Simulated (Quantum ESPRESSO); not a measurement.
# Monolayer MgCl2, strain +4 %: surface electronic structure, part 2 of 4

Aim: the bands that angle-resolved photoemission would see on monolayer MgCl2, strain +4 %, and the vacuum level.

Quantum ESPRESSO 7.5; DFT, PBEsol, plane waves, ultrasoft GBRV pseudopotentials, scalar-relativistic.

So far, gap on the k-mesh (eV): step 2 (relaxing the atoms) 5.18.

## Step 3: Self-consistent run

The self-consistent run comes first.

File scf.in:

```
&control
  calculation = 'scf'
  prefix = 'pes'
  outdir = './tmp'
  pseudo_dir = './pp'
  tprnfor = .true.
/
&system
  ibrav = 0
  nat = 3
  ntyp = 2
  ecutwfc = 40.0
  ecutrho = 200.0
  occupations = 'smearing'
  nbnd = 20
  smearing = 'fd'
  degauss = 0.00147
/
&electrons
  conv_thr = 1.8e-08
  mixing_beta = 0.3
  electron_maxstep = 120
  mixing_mode = 'local-TF'
/
ATOMIC_SPECIES
Cl 35.4500 cl_pbesol_v1.4.uspp.F.UPF
Mg 24.3050 mg_pbesol_v1.4.uspp.F.UPF
CELL_PARAMETERS angstrom
 4.090822400 0.000000000 0.000000000
 0.000000000 4.090822400 0.000000000
 0.000000000 0.000000000 17.661941630
ATOMIC_POSITIONS crystal
Cl 0.000000000 0.500000000 0.568668350
Mg 0.500000000 0.500000000 0.500000000
Cl 0.500000000 0.000000000 0.431331650
K_POINTS automatic
6 6 1 0 0 0
```

Command:

```
$ OMP_NUM_THREADS=1 mpirun -n 4 pw.x -nk 4 -in scf.in > scf.out
```

The program printed:

```text
[banner, memory and clock lines left out]
Program PWSCF v.7.5 starts

          URL

     Message from routine setup:
     using ibrav=0 with symmetry is DISCOURAGED, use correct ibrav instead

     G-vector sticks info

     bravais-lattice index     =            0
     lattice parameter (alat)  =       7.7305  a.u.
     unit-cell volume          =    1994.6022 (a.u.)^3
     number of atoms/cell      =            3
     number of atomic types    =            2
     number of electrons       =        24.00
     number of Kohn-Sham states=           20
     kinetic-energy cutoff     =      40.0000  Ry
     charge density cutoff     =     200.0000  Ry
     scf convergence threshold =      1.8E-08
     mixing beta               =       0.3000
     number of iterations used =            8  local-TF  mixing
     Exchange-correlation= SLA  PW   PSX  PSC
                           (   1   4  10   8   0   0   0)

     celldm(1)=   7.730534  celldm(2)=   0.000000  celldm(3)=   0.000000
     celldm(4)=   0.000000  celldm(5)=   0.000000  celldm(6)=   0.000000

     crystal axes: (cart. coord. in units of alat)
               a(1) = (   1.000000   0.000000   0.000000 )
               a(2) = (   0.000000   1.000000   0.000000 )
               a(3) = (   0.000000   0.000000   4.317455 )

     reciprocal axes: (cart. coord. in units 2 pi/alat)
               b(1) = (  1.000000  0.000000  0.000000 )
               b(2) = (  0.000000  1.000000  0.000000 )
               b(3) = (  0.000000  0.000000  0.231618 )

     PseudoPot. # 1 for Cl read from file:
     ./pp/cl_pbesol_v1.4.uspp.F.UPF
     Pseudo is Ultrasoft + core correction, Zval =  7.0
     Generated by new atomic code, or converted to UPF format
     Using radial grid of  909 points,  6 beta functions with:
                l(1) =   0
                l(2) =   0
                l(3) =   1
                l(4) =   1
                l(5) =   2
                l(6) =   2
     Q(r) pseudized with  8 coefficients,  rinner =    1.300   1.300   1.300
                                                       1.300   1.300

     PseudoPot. # 2 for Mg read from file:
     ./pp/mg_pbesol_v1.4.uspp.F.UPF
     Pseudo is Ultrasoft, Zval = 10.0
     Generated by new atomic code, or converted to UPF format
     Using radial grid of  821 points,  7 beta functions with:
                l(1) =   0
                l(2) =   0
                l(3) =   0
                l(4) =   1
                l(5) =   1
                l(6) =   2
                l(7) =   2
     Q(r) pseudized with  8 coefficients,  rinner =    1.200   1.200   1.200
                                                       1.200   1.200

     atomic species   valence    mass     pseudopotential
     Cl                7.00    35.45000     Cl( 1.00)
     Mg               10.00    24.30500     Mg( 1.00)

      8 Sym. Ops. (no inversion) found

   Cartesian axes

     site n.     atom                  positions (alat units)
         1        Cl     tau(   1) = (   0.0000000   0.5000000   2.4552000  )
         2        Mg     tau(   2) = (   0.5000000   0.5000000   2.1587275  )
         3        Cl     tau(   3) = (   0.5000000   0.0000000   1.8622550  )

     number of k points=    10  Fermi-Dirac smearing, width (Ry)=  0.0015
                       cart. coord. in units 2pi/alat
        k(    1) = (   0.0000000   0.0000000   0.0000000), wk =   0.0555556
        k(    2) = (   0.0000000   0.1666667   0.0000000), wk =   0.2222222
        k(    3) = (   0.0000000   0.3333333   0.0000000), wk =   0.2222222
        k(    4) = (   0.0000000  -0.5000000   0.0000000), wk =   0.1111111
        k(    5) = (   0.1666667   0.1666667   0.0000000), wk =   0.2222222
        k(    6) = (   0.1666667   0.3333333   0.0000000), wk =   0.4444444
        k(    7) = (   0.1666667  -0.5000000   0.0000000), wk =   0.2222222
        k(    8) = (   0.3333333   0.3333333   0.0000000), wk =   0.2222222
        k(    9) = (   0.3333333  -0.5000000   0.0000000), wk =   0.2222222
        k(   10) = (  -0.5000000  -0.5000000   0.0000000), wk =   0.0555556

     Dense  grid:    95347 G-vectors     FFT dimensions: (  36,  36, 160)

     Smooth grid:    68127 G-vectors     FFT dimensions: (  32,  32, 135)

     Initial potential from superposition of free atoms

     starting charge      23.6998, renormalised to      24.0000

     negative rho (up, down):  3.274E-02 0.000E+00
     Starting wfcs are   13 randomized atomic wfcs +    7 random wfcs

     per-process dynamical memory:    67.8 Mb

     Self-consistent Calculation

     iteration #  1     ecut=    40.00 Ry     beta= 0.30
     Davidson diagonalization with overlap
     ethr =  1.00E-02,  avg # of iterations =  7.5

     Threshold (ethr) on eigenvalues was too large:
     Diagonalizing with lowered threshold

     Davidson diagonalization with overlap
     ethr =  4.81E-04,  avg # of iterations =  3.1

     negative rho (up, down):  3.292E-02 0.000E+00

     total energy              =    -191.93353599 Ry
     estimated scf accuracy    <       0.11474185 Ry

     iteration #  2     ecut=    40.00 Ry     beta= 0.30
     Davidson diagonalization with overlap
     ethr =  4.78E-04,  avg # of iterations =  1.0

     negative rho (up, down):  3.340E-02 0.000E+00

     total energy              =    -191.89377630 Ry
     estimated scf accuracy    <       0.07557852 Ry

     iteration #  3     ecut=    40.00 Ry     beta= 0.30
     Davidson diagonalization with overlap
     ethr =  3.15E-04,  avg # of iterations =  2.9

     negative rho (up, down):  3.191E-02 0.000E+00

     total energy              =    -191.90446817 Ry
     estimated scf accuracy    <       0.00643593 Ry

     iteration #  4     ecut=    40.00 Ry     beta= 0.30
     Davidson diagonalization with overlap
     ethr =  2.68E-05,  avg # of iterations =  6.8

     negative rho (up, down):  2.984E-02 0.000E+00

     total energy              =    -191.90273989 Ry
     estimated scf accuracy    <       0.00335570 Ry

     iteration #  5     ecut=    40.00 Ry     beta= 0.30
     Davidson diagonalization with overlap
     ethr =  1.40E-05,  avg # of iterations =  2.6

     negative rho (up, down):  3.088E-02 0.000E+00

     total energy              =    -191.90307733 Ry
     estimated scf accuracy    <       0.00017958 Ry

     iteration #  6     ecut=    40.00 Ry     beta= 0.30
     Davidson diagonalization with overlap
     ethr =  7.48E-07,  avg # of iterations =  6.4

     negative rho (up, down):  3.301E-02 0.000E+00

     total energy              =    -191.90311578 Ry
     estimated scf accuracy    <       0.00008979 Ry

     iteration #  7     ecut=    40.00 Ry     beta= 0.30
     Davidson diagonalization with overlap
     ethr =  3.74E-07,  avg # of iterations =  4.7

     negative rho (up, down):  3.252E-02 0.000E+00

     total energy              =    -191.90311800 Ry
     estimated scf accuracy    <       0.00000999 Ry

     iteration #  8     ecut=    40.00 Ry     beta= 0.30
     Davidson diagonalization with overlap
     ethr =  4.16E-08,  avg # of iterations =  2.3

     negative rho (up, down):  3.124E-02 0.000E+00

     total energy              =    -191.90311036 Ry
     estimated scf accuracy    <       0.00000501 Ry

     iteration #  9     ecut=    40.00 Ry     beta= 0.30
     Davidson diagonalization with overlap
     ethr =  2.09E-08,  avg # of iterations =  4.3

     negative rho (up, down):  3.097E-02 0.000E+00

     total energy              =    -191.90310472 Ry
     estimated scf accuracy    <       0.00000142 Ry

     iteration # 10     ecut=    40.00 Ry     beta= 0.30
     Davidson diagonalization with overlap
     ethr =  5.92E-09,  avg # of iterations =  6.2

     negative rho (up, down):  3.085E-02 0.000E+00

     total energy              =    -191.90310405 Ry
     estimated scf accuracy    <       0.00000023 Ry

     iteration # 11     ecut=    40.00 Ry     beta= 0.30
     Davidson diagonalization with overlap
     ethr =  9.38E-10,  avg # of iterations =  4.1

     negative rho (up, down):  3.076E-02 0.000E+00

     total energy              =    -191.90310399 Ry
     estimated scf accuracy    <       0.00000004 Ry

     iteration # 12     ecut=    40.00 Ry     beta= 0.30
     Davidson diagonalization with overlap
     ethr =  1.50E-10,  avg # of iterations =  1.5

     negative rho (up, down):  3.071E-02 0.000E+00

     End of self-consistent calculation

          k = 0.0000 0.0000 0.0000 (  8507 PWs)   bands (ev):

   -78.8655 -45.8553 -45.8118 -45.8118 -18.5994 -18.1948  -7.2464  -7.1434
    -7.1434  -6.2601  -5.7847  -5.7847  -0.5626   0.7613   2.0197   2.1455
     2.7701   3.5263   4.0300   5.0977

          k = 0.0000 0.1667 0.0000 (  8515 PWs)   bands (ev):

   -78.8655 -45.8552 -45.8121 -45.8118 -18.5527 -18.1994  -7.6045  -7.1082
    -7.0913  -6.2776  -5.8705  -5.7778  -0.1169   1.0707   2.2612   2.3715
     3.0079   3.7219   4.1607   4.7487

          k = 0.0000 0.3333 0.0000 (  8542 PWs)   bands (ev):

   -78.8655 -45.8552 -45.8128 -45.8117 -18.4387 -18.2279  -8.1328  -7.1222
    -7.0346  -6.3669  -5.9300  -5.7664   0.5883   1.8749   2.9169   3.0150
     3.4339   3.9145   4.1934   4.5358

          k = 0.0000-0.5000 0.0000 (  8536 PWs)   bands (ev):

   -78.8655 -45.8551 -45.8131 -45.8117 -18.3381 -18.2850  -8.3584  -7.1921
    -6.9959  -6.3487  -5.9656  -5.7620   0.8470   2.8771   2.8786   3.3416
     3.9163   3.9190   4.2453   4.3258

          k = 0.1667 0.1667 0.0000 (  8505 PWs)   bands (ev):

   -78.8655 -45.8552 -45.8121 -45.8121 -18.5090 -18.2009  -7.7160  -7.3194
    -6.9978  -6.2836  -6.0292  -5.7418   0.3540   1.3890   2.4775   2.5845
     3.1579   3.9253   4.0752   4.5207

          k = 0.1667 0.3333 0.0000 (  8547 PWs)   bands (ev):

   -78.8655 -45.8551 -45.8128 -45.8121 -18.4033 -18.2207  -8.1538  -7.2737
    -7.0144  -6.3795  -6.1300  -5.7494   1.1409   2.0717   2.8692   3.0598
     3.4515   3.8486   4.2140   4.5009

          k = 0.1667-0.5000 0.0000 (  8544 PWs)   bands (ev):

   -78.8655 -45.8551 -45.8131 -45.8121 -18.3103 -18.2700  -8.3683  -7.1826
    -7.1165  -6.3703  -6.1546  -5.7762   1.4912   2.4412   2.5847   3.5275
     3.9967   4.0228   4.4462   4.4945

          k = 0.3333 0.3333 0.0000 (  8487 PWs)   bands (ev):

   -78.8655 -45.8550 -45.8127 -45.8127 -18.3217 -18.2157  -8.3413  -7.3959
    -6.9337  -6.4553  -6.3750  -5.8022   1.7091   2.2233   2.7480   3.1890
     3.9535   4.3386   4.4135   4.6493

          k = 0.3333-0.5000 0.0000 (  8516 PWs)   bands (ev):

   -78.8655 -45.8550 -45.8131 -45.8127 -18.2535 -18.2398  -8.4897  -7.3525
    -6.9639  -6.4534  -6.4482  -5.8614   1.7969   1.8695   2.7020   3.9915
     4.1857   4.6411   4.8818   5.2542

          k =-0.5000-0.5000 0.0000 (  8480 PWs)   bands (ev):

   -78.8655 -45.8550 -45.8130 -45.8130 -18.2245 -18.2245  -8.6006  -7.3406
    -6.9195  -6.5192  -6.5192  -5.9361   1.5728   1.5728   2.8611   4.2957
     4.6219   5.2224   5.6808   6.0654

     the Fermi energy is    -4.4009 ev

!    total energy              =    -191.90310395 Ry
     estimated scf accuracy    <       0.00000001 Ry
     smearing contrib. (-TS)   =       0.00000000 Ry
     internal energy E=F+TS    =    -191.90310395 Ry

     The total energy is F=E-TS. E is the sum of the following terms:
     one-electron contribution =    -560.92434176 Ry
     hartree contribution      =     277.58974386 Ry
     xc contribution           =     -35.35877326 Ry
     ewald contribution        =     126.79026722 Ry

     convergence has been achieved in  12 iterations

     negative rho (up, down):  3.071E-02 0.000E+00

     Forces acting on atoms (cartesian axes, Ry/au):

     atom    1 type  1   force =     0.00000000    0.00000000    0.00067606
     atom    2 type  2   force =     0.00000000    0.00000000    0.00000000
     atom    3 type  1   force =     0.00000000    0.00000000   -0.00067606

     Total force =     0.000956     Total SCF correction =     0.000010

     XML data file, charge density, pseudopotentials, collected wavefunctions

                                        0.00s GPU  (     193 calls)
```

It took 19 s on 4 MPI ranks of Arm Neoverse V2, shared host.

Numbers from this step:

* free energy: -2610.9747 eV
* Fermi energy: -4.401 eV

## Step 4: Planar potential and vacuum level

pp.x writes the bare plus Hartree potential and average.x takes its planar mean, whose flat part in the vacuum is the vacuum level.

File pp.in:

```
&inputpp
  prefix = 'pes'
  outdir = './tmp'
  filplot = 'v.dat'
  plot_num = 11
/
```

File average.in:

```
1
v.dat
1.0
400
3
3.779
```

Command:

```
$ OMP_NUM_THREADS=1 pp.x -in pp.in > pp.out
$ OMP_NUM_THREADS=1 average.x < average.in > average.out
```

The program printed:

```text
[banner, memory and clock lines left out]
Program POST-PROC v.7.5 starts

          URL

     ./tmp/pes.save/

     IMPORTANT: XC functional enforced from input :
     Exchange-correlation= PBESOL
                           (   1   4  10   8   0   0   0)
     Any further DFT definition will be discarded
     Please, verify this is what you really want

     G-vector sticks info

     negative rho (up, down):  3.071E-02 0.000E+00

     Calling punch_plot, plot_num =  11
     Writing data to file  v.dat
     Message from routine chdens:
     namelist plot not found or invalid, exiting
```

Run time: 2.1 s. Hardware: 1 MPI rank.

This step gave:

| Quantity | Value |
| --- | --- |
| ionisation potential, upper face | 8.013 eV |
| upper vacuum level less the lowest empty level (Kohn–Sham affinity) | 2.834 eV |
| ionisation potential, lower face | 8.013 eV |

From the valence-band maximum. The planar mean, electrostatic potential by z:

z (Å), planar mean, electrostatic potential (eV) and a bar from the least value:
```
        0       8.01 ##############################
        1       8.01 ##############################
        2       8.01 ##############################
        3       8.01 ##############################
        4       8.01 ##############################
        5       8.01 ##############################
        6       7.89 ##############################
        7       4.47 #####################
        8      -1.38 #######
        9      -0.78 ########
       10      -4.20 
       11       6.86 ###########################
       12       7.97 ##############################
       13       8.01 ##############################
       14       8.01 ##############################
       15       8.01 ##############################
       16       8.01 ##############################
       17       8.01 ##############################
```

[end of part 2 of 4]

[Logs are printed without paths, hosts, clocks, repeated set-up lines and the standing remarks that a program may print on its own settings, such as how far it seeks lower states.]

[Hosts, paths, dates, database ids (printed as entryN), source tags and the programs' standing remarks are cut or masked in the printed files.]

[Maps of the electrostatic potential energy from the unnamed code leave out the sawtooth potential of an applied field or a dipole correction, so their vacuum need not be flat; work functions include it.]
